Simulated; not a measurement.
# Bands by layer and vacuum level of monolayer CrO2, part 3 of 4

Wanted: the bands by layer, the work function or ionisation potential, and valence spectra of monolayer CrO2.

DFT, LDA+U, plane-wave PAW, default files, scalar-relativistic.

So far, work function, upper face (eV): step 3 (relaxation) 7.64.

**4. Layer-resolved bands, DOS and potential (continued)**

Share of each shell in the spectrum's area (%), by photon energy:

| shell | 60 eV | 150 eV | 1486.7 eV | 5414.7 eV |
| --- | --- | --- | --- | --- |
| O 2s | 9.7 | 21.4 | 69.8 | 86.8 |
| O 2p | 57.7 | 38.7 | 12.7 | 4.4 |
| Cr 4s | 0.1 | 0.2 | 1.6 | 4.5 |
| Cr 3d | 32.5 | 39.7 | 15.7 | 4.1 |

Cross sections used, in Mb an electron:

| shell | 60 eV | 150 eV | 1486.7 eV | 5414.7 eV |
| --- | --- | --- | --- | --- |
| O 2s | 0.41 | 0.15 | 9.4e-4 | 2.4e-5 |
| O 2p | 0.89 | 0.098 | 6.3e-5 | 4.6e-7 |
| Cr 4s | 0.030 | 0.010 | 2.0e-4 | 1.2e-5 |
| Cr 3d | 1.2 | 0.23 | 1.7e-4 | 9.3e-7 |

Regions along c: top from 9.9 to 13.4 Å, middle from 7.2 to 9.7 Å.

States with weight above 0.08 nearest the zero at S of the zone, within the window kept, -6.8 to 3.1 eV (levels that the program groups as degenerate share a row):

| E (eV) | weight, total | weight, top | weight, middle | spin |
| --- | --- | --- | --- | --- |
| -3.31 | 1.00 | 0.05 | 0.79 | up |
| -2.87 | 1.00 | 0.02 | 0.89 | down |
| -2.74 | 1.00 | 0.02 | 0.90 | up |
| -2.55 | 1.00 | 0.07 | 0.70 | down |
| -1.73 | 1.00 | 0.00 | 0.98 | up |
| -1.68 | 1.00 | 0.07 | 0.69 | down |
| -1.35 | 1.00 | 0.07 | 0.68 | up |
| -0.84 | 1.00 | 0.01 | 0.95 | up |
| -0.09 | 1.00 | 0.03 | 0.88 | up |
| 3.08 | 1.00 | 0.02 | 0.93 | down |

States with weight above 0.08 nearest the zero at Γ of the zone, within the window kept, -6.8 to 3.1 eV (levels that the program groups as degenerate share a row):

| E (eV) | weight, total | weight, top | weight, middle | spin |
| --- | --- | --- | --- | --- |
| -2.03 | 1.00 | 0.00 | 0.99 | up |
| -1.81 | 1.00 | 0.00 | 0.98 | up |
| -1.79 | 1.00 | 0.10 | 0.66 | down |
| -1.45 | 1.00 | 0.09 | 0.67 | up |
| -1.33 | 1.00 | 0.02 | 0.87 | down |
| -1.17 | 1.00 | 0.01 | 0.89 | down |
| -1.07 | 1.00 | 0.03 | 0.86 | up |
| -0.92 | 1.00 | 0.02 | 0.89 | up |
| 0.90 | 1.00 | 0.04 | 0.83 | up |
| 2.59 | 1.00 | 0.00 | 0.98 | down |

States with weight above 0.08 nearest the zero at N of the zone, within the window kept, -6.8 to 3.1 eV (levels that the program groups as degenerate share a row):

| E (eV) | weight, total | weight, top | weight, middle | spin |
| --- | --- | --- | --- | --- |
| -3.28 | 1.00 | 0.05 | 0.79 | up |
| -2.54 | 1.00 | 0.01 | 0.90 | down |
| -2.40 | 1.00 | 0.07 | 0.71 | down |
| -2.38 | 1.00 | 0.01 | 0.90 | up |
| -1.78 | 1.00 | 0.07 | 0.69 | down |
| -1.54 | 1.00 | 0.00 | 1.00 | up |
| -1.46 | 1.00 | 0.07 | 0.68 | up |
| -1.30 | 1.00 | 0.00 | 0.98 | up |
| 0.08 | 1.00 | 0.03 | 0.85 | up |
| 2.87 | 1.00 | 0.02 | 0.91 | down |

States with weight above 0.08 nearest the zero at P of the zone, within the window kept, -6.8 to 3.1 eV (levels that the program groups as degenerate share a row):

| E (eV) | weight, total | weight, top | weight, middle | spin |
| --- | --- | --- | --- | --- |
| -3.28 | 1.00 | 0.05 | 0.79 | up |
| -2.54 | 1.00 | 0.01 | 0.90 | down |
| -2.40 | 1.00 | 0.07 | 0.71 | down |
| -2.38 | 1.00 | 0.01 | 0.90 | up |
| -1.78 | 1.00 | 0.07 | 0.69 | down |
| -1.54 | 1.00 | 0.00 | 1.00 | up |
| -1.46 | 1.00 | 0.07 | 0.68 | up |
| -1.30 | 1.00 | 0.00 | 0.98 | up |
| 0.08 | 1.00 | 0.03 | 0.85 | up |
| 2.87 | 1.00 | 0.02 | 0.91 | down |

The largest force component on a free atom is 0.038 eV/Å, a little over the usual target of 0.03 eV/Å. At the Fermi level the DOS is 1.23 states/eV a cell, and on the broadened curves O 2p holds 50 % of the total there.

**5. Core levels by total-energy differences**

System of this step: CrO2. The cell holds 12 atoms: 8 O and 4 Cr. Its edges and angles: a = 5.960 Å, b = 5.960 Å, c = 16.925 Å, α = 90.0°, β = 90.0°, γ = 57.4°. It derives from CrO2. How the cell was made: sheets cut from a layered crystal; 1 sheet. Regions: L1, 4 atoms (4 O); L2, 4 atoms (4 Cr); L3, 4 atoms (4 O). Vacuum lies along c.

Core levels are what XPS measures. Each chosen atom gets a core hole in a self-consistent pass of its own, in a cell repeated 2×2×1 to part the hole from its images.

Contents of input.yaml:

```yaml
crystal:
  lattice:
    - [5.9601022216, 3.0e-10, 0.0]
    - [3.20817216, 5.0229921245, 0.0]
    - [0.0, 0.0, 16.9246448606]
  atoms:
    - { symbol: O, position: [0.1669899124, 0.1669899124, 0.5520206408] }
    - { symbol: O, position: [0.1669899124, 0.6669899124, 0.5520206408] }
    - { symbol: O, position: [0.6669899124, 0.1669899124, 0.5520206408] }
    - { symbol: O, position: [0.6669899124, 0.6669899124, 0.5520206408] }
    - { symbol: Cr, position: [0.0, 0.0, 0.5], spin: 3.0 }
    - { symbol: Cr, position: [0.0, 0.5, 0.5], spin: 3.0 }
    - { symbol: Cr, position: [0.5, 0.0, 0.5], spin: 3.0 }
    - { symbol: Cr, position: [0.5, 0.5, 0.5], spin: 3.0 }
    - { symbol: O, position: [0.3330100876, 0.3330100876, 0.4479793592] }
    - { symbol: O, position: [0.3330100876, 0.8330100876, 0.4479793592] }
    - { symbol: O, position: [0.8330100876, 0.3330100876, 0.4479793592] }
    - { symbol: O, position: [0.8330100876, 0.8330100876, 0.4479793592] }
magnetization:
  spin_polarized: true
kpoints:
  mp_grid: { grid: [8, 8, 1] }
scf:
  occupations: { method: fermi_dirac, width: 0.05 }
  n_extra_bands: 8
hamiltonian:
  xc: lda
  pseudopotentials: { kind: paw }
  hubbard: [{ species: Cr, l: d, u_eff: 3.7 }]
output:
  forces: true
  write_potential: true
  volumetric_format: []
  core_levels: { shells: { O: "1s", Cr: "2p" }, counted_from: fermi_level }
```

On the command line:

```
$ dft run input.yaml --threads 2 --pin off --max-ram 4096MiB --backend cpu --events-out ev --progress --plain --runs-dir out
```

Numbers of over 12 decimals in the logs are rounded to 6 here.

What it wrote:

```text
Warning: the band count 60 (scf.n_extra_bands) hosts the net moment |M| = 12.0000 μB (N_el = 104) but caps the reachable moment at 2·n_bands − N_el = 16.0000 μB, below the 70 bands that the automatic rule leaves for it — a moment growing past the seed, or the majority channel's smearing tail, pins there with fewer empty majority states than that count leaves; raise or omit scf.n_extra_bands unless the cap is intended
O: projections on atomic orbitals take those of the free atom [He] 2s2 2p4, of charge +0.00 (hamiltonian.pseudopotentials.projection_atoms); the dataset's partial waves leave at most 1.9e-8 of an orbital's norm unspanned inside its sphere
Cr: projections on atomic orbitals take those of the free atom [Ne] 3s2 3p6 3d5 4s1, of charge +0.00 (hamiltonian.pseudopotentials.projection_atoms); the dataset's partial waves leave at most 7.0e-7 of an orbital's norm unspanned inside its sphere
scf.n_extra_bands = 8 over 52 filled bands (N_el = 104.0): the run solves 60 bands
Engine: dft, aarch64-unknown-linux-gnu
Pseudopotentials: kind: paw
Pseudopotential: O, paw, valence charge 6, recommended cutoff 420 eV (normal), O.paw
Pseudopotential: Cr, paw, valence charge 14, recommended cutoff 420 eV (normal), Cr.paw
Functional definition: SPW92
  exchange = slater_x
  correlation = pw_c
Crystal: 12 atoms, lattice volume = 506.682 Å³
Basis set: ecut = 420 eV, 9877 PW (Γ)
Bands: 60, of which v1, the nominal top of the filled ones, is band 52 counted from 1 (51 counted from 0)
Symmetry: 16 space group operations
Space group: C2/m (ITA 12), of the structure as read, at distance tolerance 8.0e-5 Å
Magnetic group: BNS 12.58 (UNI 65), of the structure as read, at distance tolerance 8.0e-5 Å
k-points: 21 of 64
Non-local potential: O, projectors of the file, l = 0: 2, l = 1: 2, l = 2: 1
Non-local potential: Cr, projectors of the file, l = 0: 3, l = 1: 2, l = 2: 3, l = 3: 1
PAW form: soft (Blöchl's): semilocal exchange-correlation on the pseudo side does not see the compensation charge
PAW frozen core: O, regenerated for the run's functional, and the local potential with it (the file was generated under x = pbe(κ = 0.804, μ = 0.219515), c = pbe(β = 0.066725))
PAW frozen core: Cr, regenerated for the run's functional, and the local potential with it (the file was generated under x = pbe(κ = 0.804, μ = 0.219515), c = pbe(β = 0.066725))
PAW one-centre angular grid: O, 110 points (default); XC on 64 Gauss nodes
PAW one-centre angular grid: Cr, 590 points (default); XC on 64 Gauss nodes
Initial density: superposition of atomic densities (neutral atoms: chi_scale 0, normalization atom)
Starting moments: Σ|m| = 12 μB on 4 of 12 sites
Initial wavefunctions: pseudopotential atomic-orbital guess
[...]
E_nonlocal   = 727.702748
  E_hartree    = 35681.096096
  E_xc         = -1125.826829
  E_vxc        = -1445.866454  (∫ρ·V_xc dr)
  E_hubbard    = 11.898076  (on-site DFT+U / exact-exchange correction)
  E_vhub       = -8.144760  (the Hubbard potential's part of the band-sum identity)
  E_paw        = -5730.315402  (= ΣΔE_a)
  E_vpaw       = -1233.863293  (= ΣTr[D̂ρ^β])
  E_aug_tail   = 0.021800  (compensation charges beyond the density's cutoff)
  E_ewald      = 24552.239425
  E_core_change = 2.235871  (= ΣΔE_core)
  E_smearing   = -0.040951  (= −TS)
  E_closure    = -0.000000  (closes the sum)
  Σ components = -17721.151645   (vs F -17721.151645, Δ=0.00e0)
--- Forces (eV/Å), atoms counted from 1 ---
  atom   1  O     -0.00157231    -0.00086142     0.03229602
  atom   2  O     -0.00157231    -0.00086142     0.03229602
  atom   3  O     -0.00157231    -0.00086142     0.03229602
  atom   4  O     -0.00157231    -0.00086142     0.03229602
  atom   5  Cr    -0.00000000    -0.00000000    -0.00000000
  atom   6  Cr    -0.00000000     0.00000000     0.00000000
  atom   7  Cr     0.00000000     0.00000000     0.00000000
  atom   8  Cr     0.00000000     0.00000000    -0.00000000
  atom   9  O      0.00157231     0.00086142    -0.03229602
  atom  10  O      0.00157231     0.00086142    -0.03229602
  atom  11  O      0.00157231     0.00086142    -0.03229602
  atom  12  O      0.00157231     0.00086142    -0.03229602
  max |Σ_I F_I| component: 6.94e-18 eV/Å
--- Band table (eV; the first three rows and the last of 42) ---
  k-point 0 ↑: bands = [... 48 lower, -5.1592, -5.0662, -5.0662, -5.0145, -4.7895, -4.6308, -4.5700, -4.5700, ... 4 higher]
  k-point 1 ↑: bands = [... 48 lower, -5.0797, -5.0450, -4.9433, -4.8336, -4.6606, -4.5604, -4.4534, -4.3970, ... 4 higher]
  k-point 2 ↑: bands = [... 48 lower, -5.0723, -4.9451, -4.6379, -4.5344, -4.4513, -4.3006, -4.2908, -4.0948, ... 4 higher]
  k-point 20 ↓: bands = [... 48 lower, -0.8686, -0.8686, -0.5012, -0.5012, -0.1150, -0.1150, -0.0524, -0.0524, ... 4 higher]
Occupation matrices written to <dir>
--- Core levels from the Fermi level (as output.core_levels.counted_from types it; a hole's nearest image at 5.7 Å) ---
  atom         alike  shell      binding/eV   shift/eV difference/eV images/eV   SCF
  O 0              8     1s         522.837     +0.000       522.837         –    41
  Cr 4             4     2p               –          –             –         –     –
  the dataset of O with a 1s hole: scattering error 0.001 eV (0.001 eV in the local channel); free atom: scalar-relativistic, large and small components
  the dataset of Cr with a 2p hole: scattering error 0.001 eV; free atom: scalar-relativistic, large and small components
  the two lines of Cr's 2p: 2p1/2 +5.618 eV and 2p3/2 -2.809 eV off its levels, 1 : 2 in strength
  O 0 1s: filled_band_counts_differ_across_k_points, look_outside_group
  Cr 4 2p: not solved: the run was stopped or passed its maximum of memory
Error: SIGTERM received: cancelled by the caller after 44 completed SCF iterations, in an analysis behind the self-consistent cycle: that cycle's result was reported, and what else the deck asks for behind it is given out only as far as it was finished by then, or is formed of that: a new run makes the rest, from the state that this one saved, where it saved one
[key lines of the parts left out:]
SCF converged after 26 iterations
Magnetization: 8.0000 μB (56.0000 up, 48.0000 down)
Free energy (F): -17721.151645 eV
Fermi energy:    -3.716612 eV
```

Wall time 43 min (2 threads of Arm Neoverse N1, shared host); peak memory 3.4 GiB.

The run was cut off at the time limit after its SCF loop had closed; no result of it is taken.

The program's message: “Error: SIGTERM received: cancelled by the caller after 44 completed SCF iterations, in an analysis behind the self-consistent cycle: that cycle's result was reported, and what else the deck asks for b …”

**6. Density and potential on the grid**

System of this step: CrO2. The cell holds 3 atoms: 2 O and 1 Cr. Its edges and angles: a = 2.980 Å, b = 2.980 Å, c = 16.925 Å, α = 90.0°, β = 90.0°, γ = 57.4°. It derives from CrO2. How the cell was made: sheets cut from a layered crystal; 1 sheet. Regions: L1, 1 atom (1 O); L2, 1 atom (1 Cr); L3, 1 atom (1 O). Vacuum lies along c.

The density, the localisation function and the potential are written on the grid, to look at the bonding.

input.yaml, the sections that differ from step 5:

```yaml
crystal:
  lattice:
    - [2.9800511108, 1.0e-10, 0.0]
    - [1.60408608, 2.5114960623, 0.0]
    - [0.0, 0.0, 16.9246448606]
  atoms:
    - { symbol: O, position: [0.3339798247, 0.3339798247, 0.5520206408] }
    - { symbol: Cr, position: [0.0, 0.0, 0.5], spin: 3.0 }
    - { symbol: O, position: [0.6660201753, 0.6660201753, 0.4479793592] }
kpoints:
  mp_grid: { grid: [14, 14, 1] }
output:
  forces: true
  write_density: true
  write_potential: true
  elf: true
  volumetric_format: npy
# magnetization, scf, hamiltonian: as in step 5
```

What it wrote:

```text
[...]
Crystal: 3 atoms, lattice volume = 126.671 Å³
Basis set: ecut = 420 eV, 2425 PW (Γ)
Bands: 21, of which v1, the nominal top of the filled ones, is band 13 counted from 1 (12 counted from 0)
Symmetry: 4 space group operations
[...]
k-points: 57 of 196
[...]
Starting moments: Σ|m| = 3 μB on 1 of 3 sites
[...]
SCF iter   1: F=—  HF=-4436.784652 eV  |F-HF|=—  |Δ(HF+E_count)|=         —  Δρ=1.06e-1 (↑1.06e-1 ↓6.33e-2)  dr2=3.30e1  dr2_m=1.65e0  M=2.000 μB ∫|m|=2.225 μB  β_m=0.30  ethr=3.10e-3  ⟨swp⟩=7.9  Hψ=13756  notcnv=0
[...]
SCF iter  24: F=-4430.288135 eV  HF=-4430.288135 eV  |F-HF|=3.78e-10  |Δ(HF+E_count)|=   4.05e-9  Δρ=4.90e-7 (↑4.90e-7 ↓2.77e-7)  dr2=8.29e-11  dr2_m=1.22e-10  M=2.000 μB ∫|m|=2.901 μB  ethr=2.65e-11  ⟨swp⟩=6.2  Hψ=12403  notcnv=0
SCF 1 converged in 24 iterations: F = -4430.288135 eV  dr2 = 8.29e-11
[...]
Symmetry: 2 space group operations
k-points: 100 of 196
[...]
SCF iter   3: F=-4430.288135 eV  HF=-4430.288135 eV  |F-HF|=5.23e-9  |Δ(HF+E_count)|=   6.36e-6  Δρ=1.77e-6 (↑1.77e-6 ↓9.30e-7)  dr2=6.99e-9  dr2_m=3.56e-10  M=2.000 μB ∫|m|=2.901 μB  ethr=3.85e-10  ⟨swp⟩=1.0  Hψ=9200  notcnv=0
[...]
SCF converged after 24 iterations
[...]
Magnetization: 2.0000 μB (14.0000 up, 12.0000 down)
Absolute magnetization: 2.9013 μB (∫|ρ↑−ρ↓|, with the PAW one-centre terms)
[...]
Per-site moments (μB) at R_I (Å): [(-0.204023, 0.780317), (1.967399, 0.780317), (-0.204023, 0.780317)]
Free energy (F): -4430.288135 eV
[...]
Internal energy: -4430.278475 eV  (E = F + TS)
E sigma→0 (E₀):  -4430.283305 eV
Entropy (-TS):   -0.009660 eV (-3.220 meV/atom)
Fermi energy:    -3.715798 eV
[...]
--- Forces (eV/Å), atoms counted from 1 ---
  atom   1  O     -0.00009076    -0.00004973     0.03842975
  atom   2  Cr     0.00000000     0.00000000     0.00000000
  atom   3  O      0.00009076     0.00004973    -0.03842975
  max |Σ_I F_I| component: 0.00e0 eV/Å
--- Band table (eV; the first three rows and the last of 114) ---
  k-point 0 ↑: bands = [... 9 lower, -5.7443, -5.5269, -5.1608, -4.7905, -4.6326, -2.8126, 0.5860, 0.7738, ... 4 higher]
  k-point 1 ↑: bands = [... 9 lower, -6.0074, -5.7776, -5.0260, -4.6423, -4.5307, -2.8112, 0.4815, 0.6480, ... 4 higher]
  k-point 2 ↑: bands = [... 9 lower, -6.5607, -6.2283, -4.9351, -4.3779, -4.2322, -2.8613, 0.0905, 0.4875, ... 4 higher]
  k-point 56 ↓: bands = [... 9 lower, -6.2570, -6.1196, -5.4941, -0.8463, -0.1063, -0.0852, 1.1259, 1.9729, ... 4 higher]
Occupation matrices written to <dir>
```

The job ended after 2.3 min (2 threads; peak memory 1.2 GiB; 4.2 min of CPU time).

Spin density in the ca plane at fractional y = 0.000, with atoms of Cr within 0.2 Å of it.

Ten even steps from '0' (0.0 e/Å³) to '9' (3.2 e/Å³), each cell a mean:
```
00000000000000000000156200000000000000000000
00000000000000000000011000000000000000000000
00000000000000000000000000000000000000000000
00000000000000000000000000000000000000000000
00000000000000000000000000000000000000000000
00000000000000000000000000000000000000000000
00000000000000000000024100000000000000000000
00000000000000000000279410000000000000000000
```
Columns run along c (16.9 Å), rows up along a (3.0 Å). Atoms in or near the plane, at fractional coordinates: Cr at (0.50, 0.00).

ELF in the ca plane at fractional y = 0.000, with atoms of Cr within 0.2 Å of it. It is the smooth field of the valence electrons, not physical close to the nuclei.

Ten even steps from '0' (0.00) to '9' (0.92), each cell a mean:
```
00000000000000000001489620000000000000000000
00000000000000000011145212100000000000000000
00000000000000000245311255310000000000000000
00000000000000001367621477520000000000000000
00000000000000001356521366410000000000000000
00000000000000000134222123200000000000000000
00000000000000000011267511000000000000000000
00000000000000000001599830000000000000000000
```
Columns run along c (16.9 Å), rows up along a (3.0 Å). Atoms in or near the plane, at fractional coordinates: Cr at (0.50, 0.00).

Valence density in the ca plane at fractional y = 0.000, with atoms of Cr within 0.2 Å of it. It is the smooth field of the valence electrons, not physical close to the nuclei.

Ten steps, logarithmic in the rise over the least value, from '0' (0 e/Å³) to '9' (18 e/Å³), each cell a mean:
```
00000000000000000001589731000000000000000000
00000000000000000001356421000000000000000000
00000000000000000012222222100000000000000000
00000000000000000012222232100000000000000000
00000000000000000012222222100000000000000000
00000000000000000012234321000000000000000000
00000000000000000001478621000000000000000000
00000000000000000001699831000000000000000000
```
Columns run along c (16.9 Å), rows up along a (3.0 Å). Atoms in or near the plane, at fractional coordinates: Cr at (0.50, 0.00).

(Part 3 of 4 ends here.)

[Logs are printed without paths, hosts, clocks, repeated set-up lines and the standing remarks that a program may print on its own settings, such as how far it seeks lower states.]

[Hosts, paths, dates, database ids (printed as entryN), source tags and the programs' standing remarks are cut or masked in the printed files.]

[Maps of the electrostatic potential energy from the program leave out the sawtooth potential of an applied field or a dipole correction, so their vacuum need not be flat; work functions include it.]
